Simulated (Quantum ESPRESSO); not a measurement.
Consider GeSe2 (I-42d).

```
CELL_PARAMETERS angstrom
-2.96832 2.96832 4.78565
2.96832 -2.96832 4.78565
2.96832 2.96832 -4.78565
ATOMIC_POSITIONS crystal
Se 0.11296 0.12500 0.48796
Se 0.87500 0.36296 0.98796
Se 0.37500 0.88704 0.01204
Se 0.63704 0.62500 0.51204
Ge 0.00000 0.00000 0.00000
Ge 0.75000 0.25000 0.50000
```

Absorber: atom 5, with 4 Se at 2.37 Å (distorted tetrahedral, site symmetry -4). Method: Quantum ESPRESSO XSpectra, LDA, full core hole (charged cell), 6-atom cell with 5.9 Å between holes, 4×4×4 k points, dipole transitions, Lorentzian half width 0.98 eV up to 4 eV, rising linearly to 1.75 eV at 25 eV (not a setting of the program: the run's 0.4 eV curve was folded afterwards with a further Lorentzian).

Q: What does the Ge K edge look like?

Main maxima up to 30 eV above the zero (height): 2.7 eV (2.48) and 9.7 eV (0.91). A K edge sees empty p states on the absorber. 

The Ge K spectrum (energy from the lowest empty level; intensity scaled to a mean of 1 over the first 20 eV; folded afterwards to Lorentzian half width 0.98 eV up to 4 eV, rising linearly to 1.75 eV at 25 eV; the points at xe0, where the cut of filled states can leave a spike, are interpolated; polarised curves are means over the symmetry-equivalent atoms):

| E (eV) | isotropic | ε ⊥ c | ε ∥ c |
| --- | --- | --- | --- |
| -2.0 | 0.17 | 0.17 | 0.19 |
| -1.5 | 0.21 | 0.20 | 0.23 |
| -1.0 | 0.27 | 0.25 | 0.30 |
| -0.5 | 0.34 | 0.32 | 0.39 |
| 0.0 | 0.47 | 0.43 | 0.53 |
| 0.5 | 0.66 | 0.61 | 0.76 |
| 1.0 | 0.96 | 0.87 | 1.13 |
| 1.5 | 1.41 | 1.25 | 1.74 |
| 2.0 | 2.00 | 1.76 | 2.48 |
| 2.5 | 2.43 | 2.26 | 2.78 |
| 3.0 | 2.39 | 2.39 | 2.41 |
| 3.5 | 2.02 | 2.10 | 1.86 |
| 4.0 | 1.63 | 1.73 | 1.44 |
| 4.5 | 1.38 | 1.53 | 1.08 |
| 5.0 | 1.22 | 1.41 | 0.83 |
| 5.5 | 1.04 | 1.22 | 0.69 |
| 6.0 | 0.88 | 1.01 | 0.63 |
| 6.5 | 0.82 | 0.91 | 0.63 |
| 7.0 | 0.82 | 0.89 | 0.68 |
| 7.5 | 0.85 | 0.89 | 0.75 |
| 8.0 | 0.87 | 0.89 | 0.83 |
| 8.5 | 0.89 | 0.88 | 0.90 |
| 9.0 | 0.90 | 0.87 | 0.95 |
| 9.5 | 0.91 | 0.88 | 0.96 |
| 10.0 | 0.90 | 0.89 | 0.94 |
| 10.5 | 0.90 | 0.90 | 0.91 |
| 11.0 | 0.89 | 0.89 | 0.89 |
| 11.5 | 0.87 | 0.86 | 0.88 |
| 12.0 | 0.84 | 0.83 | 0.87 |
| 12.5 | 0.81 | 0.79 | 0.84 |
| 13.0 | 0.77 | 0.76 | 0.80 |
| 13.5 | 0.74 | 0.73 | 0.78 |
| 14.0 | 0.73 | 0.71 | 0.75 |
| 14.5 | 0.71 | 0.71 | 0.72 |
| 15.0 | 0.71 | 0.71 | 0.70 |
| 15.5 | 0.71 | 0.72 | 0.68 |
| 16.0 | 0.70 | 0.71 | 0.68 |
| 16.5 | 0.70 | 0.71 | 0.68 |
| 17.0 | 0.70 | 0.71 | 0.69 |
| 17.5 | 0.71 | 0.72 | 0.71 |
| 18.0 | 0.73 | 0.73 | 0.73 |
| 18.5 | 0.74 | 0.73 | 0.75 |
| 19.0 | 0.74 | 0.73 | 0.76 |
| 19.5 | 0.73 | 0.72 | 0.75 |
| 20.0 | 0.73 | 0.72 | 0.75 |
| 20.5 | 0.73 | 0.72 | 0.74 |
| 21.0 | 0.72 | 0.72 | 0.73 |
| 21.5 | 0.72 | 0.72 | 0.73 |
| 22.0 | 0.72 | 0.72 | 0.72 |
| 22.5 | 0.72 | 0.73 | 0.71 |
| 23.0 | 0.73 | 0.74 | 0.71 |
| 23.5 | 0.73 | 0.74 | 0.71 |
| 24.0 | 0.73 | 0.74 | 0.72 |
| 24.5 | 0.72 | 0.73 | 0.72 |
| 25.0 | 0.71 | 0.71 | 0.71 |
| 25.5 | 0.70 | 0.70 | 0.71 |
| 26.0 | 0.70 | 0.70 | 0.71 |
| 26.5 | 0.70 | 0.69 | 0.71 |
| 27.0 | 0.70 | 0.69 | 0.71 |
| 27.5 | 0.70 | 0.69 | 0.72 |
| 28.0 | 0.70 | 0.69 | 0.73 |
| 28.5 | 0.71 | 0.69 | 0.74 |
| 29.0 | 0.71 | 0.69 | 0.75 |
| 29.5 | 0.71 | 0.69 | 0.75 |
| 30.0 | 0.70 | 0.68 | 0.75 |
| 30.5 | 0.69 | 0.68 | 0.73 |
| 31.0 | 0.69 | 0.67 | 0.71 |
| 31.5 | 0.68 | 0.67 | 0.69 |
| 32.0 | 0.67 | 0.68 | 0.67 |

The holes are only 5.9 Å apart, so the shape is probably not converged with cell size; no larger cell was run here. The structure is a computed Materials Project entry and may be a hypothetical form.

Wall times in the study that this comes from, which may hold more runs than are used here (LDA, GeSe2, 6 atoms, cutoff 40 Ry), all on 4 MPI ranks of Arm Neoverse V1, shared host:

| program | run | k-mesh | core hole | wall time |
| --- | --- | --- | --- | --- |
| Quantum ESPRESSO's pw.x | SCF | 6×6×6 | – | 20 s |
| Quantum ESPRESSO's pw.x | SCF | 4×4×4 | FCH | 8.2 s |
| Quantum ESPRESSO's xspectra.x | absorption spectrum | 4×4×4 | FCH | 52 s |

Each time is that of one step. Some steps read the files of earlier runs, which need not all be listed here.

[Banner, clock and machine lines of the logs are left out without a mark of their own.]

[Logs are printed without paths, hosts, clocks, repeated set-up lines and the standing remarks that a program may print on its own settings, such as how far it seeks lower states.]

[Hosts, paths, dates, database ids (printed as entryN), source tags and the programs' standing remarks are cut or masked in the printed files.]

[Lists of maxima count a maximum above −3 eV only where it reaches 4 % of the highest in the window and stands out from its surroundings by 2 % of it (1.5 % where it reaches 55 %); shoulders and weaker maxima are passed over, and of the rest the first, up to two pre-edge ones and the few strongest are named.]

[This study's Quantum ESPRESSO runs used version 7.5.]
